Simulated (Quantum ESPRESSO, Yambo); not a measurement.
# A GW chain in Yambo: Mg2Si (Fm-3m), part 2 of 3

How does a plane-wave GW calculation on Mg2Si (Fm-3m) run from the first input to the gap?

Quantum ESPRESSO 7.5 and Yambo 5.3.0; PBE and many-body steps on it, plane waves. Known limits of the many-body steps: not at the basis limit; coarse k mesh.

So far. Step 2 (Ground state): The gap is indirect, with the least direct gap 1.66 eV higher. Step 3 (Bands along the symmetry lines): The gap is 0.203 eV, as in the run before at this level.

## 4. Empty states on the mesh, 4×4×4 mesh, 279 bands

Level of this step: DFT, PBE, plane waves, norm-conserving pseudopotentials (Quantum ESPRESSO).

The sums over transitions need many empty states on a uniform mesh; this step solves for them.

pw.in

```
&control
  calculation = 'nscf'
  prefix = 'x'
  outdir = 'o'
  pseudo_dir = 'pseudo'
/
&system
  ibrav = 0
  nat = 3
  ntyp = 2
  ecutwfc = 76.0
  nbnd = 279
  force_symmorphic = .true.
/
&electrons
  conv_thr = 1e-9
  electron_maxstep = 80
  diago_full_acc = .true.
  diago_thr_init = 5e-6
/
ATOMIC_SPECIES
  Mg 24.305 Mg.upf
  Si 28.085 Si.upf
CELL_PARAMETERS angstrom
  -0.0000000000 3.1750000000 3.1750000000
  3.1750000000 -0.0000000000 3.1750000000
  3.1750000000 3.1750000000 -0.0000000000
ATOMIC_POSITIONS crystal
  Mg 0.2500000000 0.2500000000 0.2500000000
  Mg 0.7500000000 0.7500000000 0.7500000000
  Si 0.0000000000 0.0000000000 0.0000000000
K_POINTS automatic
  4 4 4 0 0 0
```

Run with:

```
$ OMP_NUM_THREADS=1 mpirun -n 4 pw.x -nk 4 -in pw.in > pw.out
```

Log:

```text
[banner, memory and clock lines left out]
Program PWSCF v.7.5 starts

     Atomic positions and unit cell read from directory:
     o/x.save/

     Message from routine setup:
     using ibrav=0 with symmetry is DISCOURAGED, use correct ibrav instead

     G-vector sticks info

     bravais-lattice index     =            0
     lattice parameter (alat)  =       8.4851  a.u.
     unit-cell volume          =     431.9742 (a.u.)^3
     number of atoms/cell      =            3
     number of atomic types    =            2
     number of electrons       =        24.00
     number of Kohn-Sham states=          279
     kinetic-energy cutoff     =      76.0000  Ry
     charge density cutoff     =     304.0000  Ry
     Exchange-correlation= PBE
                           (   1   4   3   4   0   0   0)

     celldm(1)=   8.485112  celldm(2)=   0.000000  celldm(3)=   0.000000
     celldm(4)=   0.000000  celldm(5)=   0.000000  celldm(6)=   0.000000

     crystal axes: (cart. coord. in units of alat)
               a(1) = (  -0.000000   0.707107   0.707107 )
               a(2) = (   0.707107  -0.000000   0.707107 )
               a(3) = (   0.707107   0.707107  -0.000000 )

     reciprocal axes: (cart. coord. in units 2 pi/alat)
               b(1) = ( -0.707107  0.707107  0.707107 )
               b(2) = (  0.707107 -0.707107  0.707107 )
               b(3) = (  0.707107  0.707107 -0.707107 )
     Pseudo is Norm-conserving, Zval = 10.0
     Generated using ONCVPSP code by D. R. Hamann
     Using radial grid of 1510 points,  4 beta functions with:
     Pseudo is Norm-conserving + core correction, Zval =  4.0
     Generated using ONCVPSP code by D. R. Hamann
     Using radial grid of 1510 points,  6 beta functions with:
     Mg               10.00    24.30500     Mg( 1.00)
     Si                4.00    28.08500     Si( 1.00)

     48 Sym. Ops., with inversion, found

   Cartesian axes

     site n.     atom                  positions (alat units)
         1        Mg     tau(   1) = (   0.3535534   0.3535534   0.3535534  )
         2        Mg     tau(   2) = (   1.0606602   1.0606602   1.0606602  )
         3        Si     tau(   3) = (   0.0000000   0.0000000   0.0000000  )

     number of k points=     8
                       cart. coord. in units 2pi/alat
        k(    1) = (   0.0000000   0.0000000   0.0000000), wk =   0.0312500
        k(    2) = (   0.1767767   0.1767767  -0.1767767), wk =   0.2500000
        k(    3) = (  -0.3535534  -0.3535534   0.3535534), wk =   0.1250000
[...]
k(    7) = (  -0.7071068   0.0000000   0.0000000), wk =   0.0937500
        k(    8) = (  -0.7071068   0.3535534   0.0000000), wk =   0.1875000

     Dense  grid:    38781 G-vectors     FFT dimensions: (  48,  48,  48)

     The potential is recalculated from file :
     o/x.save/charge-density

     Starting wfcs are   14 randomized atomic wfcs +  265 random wfcs

     Band Structure Calculation

     End of band structure calculation

          k = 0.0000 0.0000 0.0000 (  4909 PWs)   bands (ev):

   -70.1138 -70.1107 -36.8900 -36.8900 -36.8900 -36.8756 -36.8756 -36.8756
    -3.2564   5.8639   5.8639   5.8639   7.7251   8.4277   8.4277   8.4277
    11.5363  11.5363  12.3402  13.1680  13.1680  13.1680  17.0719  22.8712
[...]
[... 23 further rows ...]
[...]
142.0020 142.8885 143.5049 143.5049 143.5049 143.9108 143.9108

          k = 0.1768 0.1768-0.1768 (  4822 PWs)   bands (ev):

[...]
[... 23 further rows ...]
[...]
141.5897 142.3998 142.8447 142.8447 142.9608 143.4034 143.4034

          k =-0.3536-0.3536 0.3536 (  4850 PWs)   bands (ev):

[...]
52.3766  52.6742  53.8839  53.8839  54.1025  55.6677  57.2092  57.2092
     [... 23 further rows ...]
   140.9058 140.9058 141.3468 141.4472 141.4472 141.5748 141.5748 141.9398
   143.2402 143.2402 144.4882 144.4882 144.9112 145.4496 147.0034

          k = 0.3536 0.0000 0.0000 (  4833 PWs)   bands (ev):

     [... further k-points ...]

     highest occupied, lowest unoccupied level (ev):     5.8639    6.0666

     XML data file, pseudopotentials, collected wavefunctions
```

Run time: 33 s. Hardware: 4 MPI ranks of Arm Neoverse V1, shared host; peak memory 0.68 GiB; 2.2 min of CPU time.

Numbers from this step:

```yaml
gap: 0.2027 eV
k_of_the_valence_top: 0, 0, 0
k_of_the_conduction_bottom: 0, -0.5, -0.5
least_direct_gap: 1.861 eV
k_points_computed: 8
lowest_point_of_the_top_converged_band_above_the_valence_top: 137.5395 eV
```

On this mesh the gap is 0.203 eV.

## 5. Conversion and set-up

This step: Yambo 5.3.0; conversion and set-up on PBE, plane waves, norm-conserving pseudopotentials.

The states are converted to the many-body program's format and the q mesh is built.

Run with:

```
$ (cd o/x.save; p2y > p2y.log; mv SAVE ../..); yambo > setup.log
```

Log:

```text
 Yambo, version 5.3.0

 [02] CORE Variables Setup
 =========================

  [02.01] Unit cells
  ==================

  Cell kind             :  FCC
  Atoms in the cell     :  Mg  Si
  number of Mg atoms    :  2
  number of Si atoms    :  1

  List of atomic masses
  Mass of Mg    :  24.30500
  Mass of Si    :  28.08500

  List of atomic coordinates    : [cc]
  Mg1       :  2.999940  2.999940  2.999940  order 1
  Mg2       :  8.999821  8.999821  8.999821  order 2
  Si1       :  0.000000  0.000000  0.000000  order 3

  Alat factors          :  5.999880  5.999880  5.999880 [a.u.]
  Direct lattice volume :  431.9742 [a.u.]
  Direct lattice vectors:  A[ 1 ]  A[ 2 ]  A[ 3 ]
   A[ 1 ]: -0.000000  1.000000  1.000000  [iru]
  -0.000000  5.999880  5.999880  [cc]
   A[ 2 ]:  1.000000 -0.000000  1.000000  [iru]
   5.999880 -0.000000  5.999880  [cc]
   A[ 3 ]:  1.000000  1.000000 -0.000000  [iru]
   5.999880  5.999880 -0.000000  [cc]

  Recip. lattice volume :  0.574225 [a.u.]
  Recip. lattice vectors:  B[ 1 ]  B[ 2 ]  B[ 3 ]
   B[ 1 ]: -0.500000  0.500000  0.500000  [iku]
  -0.523609  0.523609  0.523609  [cc]
   B[ 2 ]:  0.500000 -0.500000  0.500000  [iku]
   0.523609 -0.523609  0.523609  [cc]
   B[ 3 ]:  0.500000  0.500000 -0.500000  [iku]
   0.523609  0.523609 -0.523609  [cc]

  [02.02] Symmetries
  ==================

  Inversion symmetry    : yes
  Spatial inversion     : yes
  Inversion index       :  25
  K-space Time-reversal : no
  Magnetic symmetries   : no
  Group table correct   : yes
  Symmetries units      :  [cc]

   [S  1]:   1.0000     -0.75167E-17 -0.75167E-17 -0.75167E-17   1.0000      0.75167E-17  0.75167E-17  0.75167E-17   1.0000
   [S  2]:  -1.0000      0.75167E-17 -0.75167E-17  0.75167E-17  -1.0000      0.75167E-17 -0.75167E-17 -0.75167E-17   1.0000
   [S  3]:  -1.0000     -0.75167E-17  0.75167E-17  0.75167E-17   1.0000     -0.75167E-17 -0.75167E-17  0.75167E-17  -1.0000
[...]
[... 36 further rows ...]
   [S 47]: -0.75167E-17   1.0000      0.75167E-17  0.75167E-17 -0.75167E-17  -1.0000       1.0000      0.75167E-17 -0.75167E-17
   [S 48]: -0.75167E-17  -1.0000     -0.75167E-17  0.75167E-17  0.75167E-17   1.0000       1.0000     -0.75167E-17  0.75167E-17

  [02.03] Reciprocal space
  ========================

  nG shells         :   373
  nG charge         :   38781
  nG WFs            :   5795
  nC WFs            :   4909
  G-vecs. in first 37 shells:  [ Number ]
     1    9   15   27   51   59   65   89  113
    137   169   181   229   259   283   307   331   339
    387   411   459   531   537   561   609   645   701
[...]
1139
  ...
  Shell energy in first 37 shells:  [ mHa ]
[...]
6991.25      7128.33      7676.66      8087.91      8773.33      9184.58      9321.66      9870.00      10281.2
[...]
BZ  K-points                                      :   64

  K/Q-points units:
  rlu = crystal or reduced units; cc = cartesian coordinates; iku = interal k-units

  K [1]          [rlu]:  0.000000  0.000000  0.000000
         WF components:   4909
  K [2]          [rlu]: -0.54531E-17 -0.54531E-17  0.25000
         WF components:   4822
  K [3]          [rlu]:  0.10906E-16  0.10906E-16 -0.50000
         WF components:   4850
  K [4]          [rlu]:  0.74882E-17  0.25000      0.25000
         WF components:   4833
  K [5]          [rlu]:  0.13856E-16  0.25000     -0.50000
         WF components:   4839
  [... 2 further k-points ...]
  K [8]          [rlu]:  0.250000 -0.500000 -0.250000
         WF components:   4788

  [02.05] Energies & Occupations
  ==============================

  [X] === General ===
  [X] Electronic Temperature                        :  0.000000  0.000000 [eV K]
  [X] Bosonic    Temperature                        :  0.000000  0.000000 [eV K]
  [X] Finite Temperature mode                       : no
  [X] El. density                                   :  0.37493E+24 [cm-3]
  [X] Fermi Level                                   :  5.863858 [eV]

  [X] === Gaps and Widths ===
  [X] Conduction Band Min                           :  0.202745 [eV]
  [X] Valence Band Max                              :  0.000000 [eV]
  [X] Filled Bands                                  :  12
  [X] Empty Bands                                   :   13  279
  [X] Direct Gap                                    :  1.861212 [eV]
  [X] Direct Gap localized at k                     :  1
  [X] Indirect Gap                                  :  0.202745 [eV]
  [X] Indirect Gap between kpts                     :   1   7
  [X] Last valence band width                       :  2.659366 [eV]
  [X] 1st conduction band width                     :  2.470837 [eV]

  E @ K [1]:  [eV]
  -75.97768 -75.97459 -42.75387 -42.75387 -42.75387 -42.73945 -42.73945 -42.73945
   -9.1202     -0.14114E-10 -0.64213E-11   0.0000       1.8612       2.5638       2.5638       2.5638
    5.67245   5.67245   6.47638   7.30411   7.30411   7.30411  11.20807  17.00730
  occ @ K [1]
[...]
E @ K [2]:  [eV]
[...]
occ @ K [2]
[...]
E @ K [3]:  [eV]
[...]
occ @ K [3]
[...]
E @ K [4]:  [eV]
[...]
occ @ K [4]
[...]
E @ K [5]:  [eV]
[...]
occ @ K [5]
[...]
[... 2 further k-points ...]
  E @ K [8]:  [eV]
[...]
occ @ K [8]
[...]
2.000000  2.000000  2.000000  2.000000  0.000000  0.000000  0.000000  0.000000
   0.000000  0.000000  0.000000  0.000000  0.000000  0.000000  0.000000  0.000000

 [03] Transferred momenta grid and indexing
 ==========================================

 IBZ Q-points                                      :   8
 BZ  Q-points                                      :   64

 K/Q-points units:
 rlu = crystal or reduced units; cc = cartesian coordinates; iku = interal k-units

 Q [1]          [rlu]:  0.000000  0.000000  0.000000
 Q [2]          [rlu]: -0.54531E-17 -0.54531E-17  0.25000
 Q [3]          [rlu]:  0.10906E-16  0.10906E-16 -0.50000
[...]
Q [7]          [rlu]: -0.14976E-16 -0.50000     -0.50000
 Q [8]          [rlu]:  0.250000 -0.500000 -0.250000

  [03.01] X indexes
  =================

   [03.01.01] Sigma indexes
   ========================

 [06] Game Over & Game summary
```

(Part 2 of 3 ends here.)

[Paths, hosts, dates, memory and timing lines, banners, echoed tables and standing remarks are left out of the program output.]

[Logs are printed without paths, hosts, clocks, repeated set-up lines and the standing remarks that a program may print on its own settings, such as how far it seeks lower states.]

[Runs of the session that timed out or met a known fault of the program may be left out.]

[Hosts, paths, dates, database ids (printed as entryN), source tags and the programs' standing remarks are cut or masked in the printed files.]
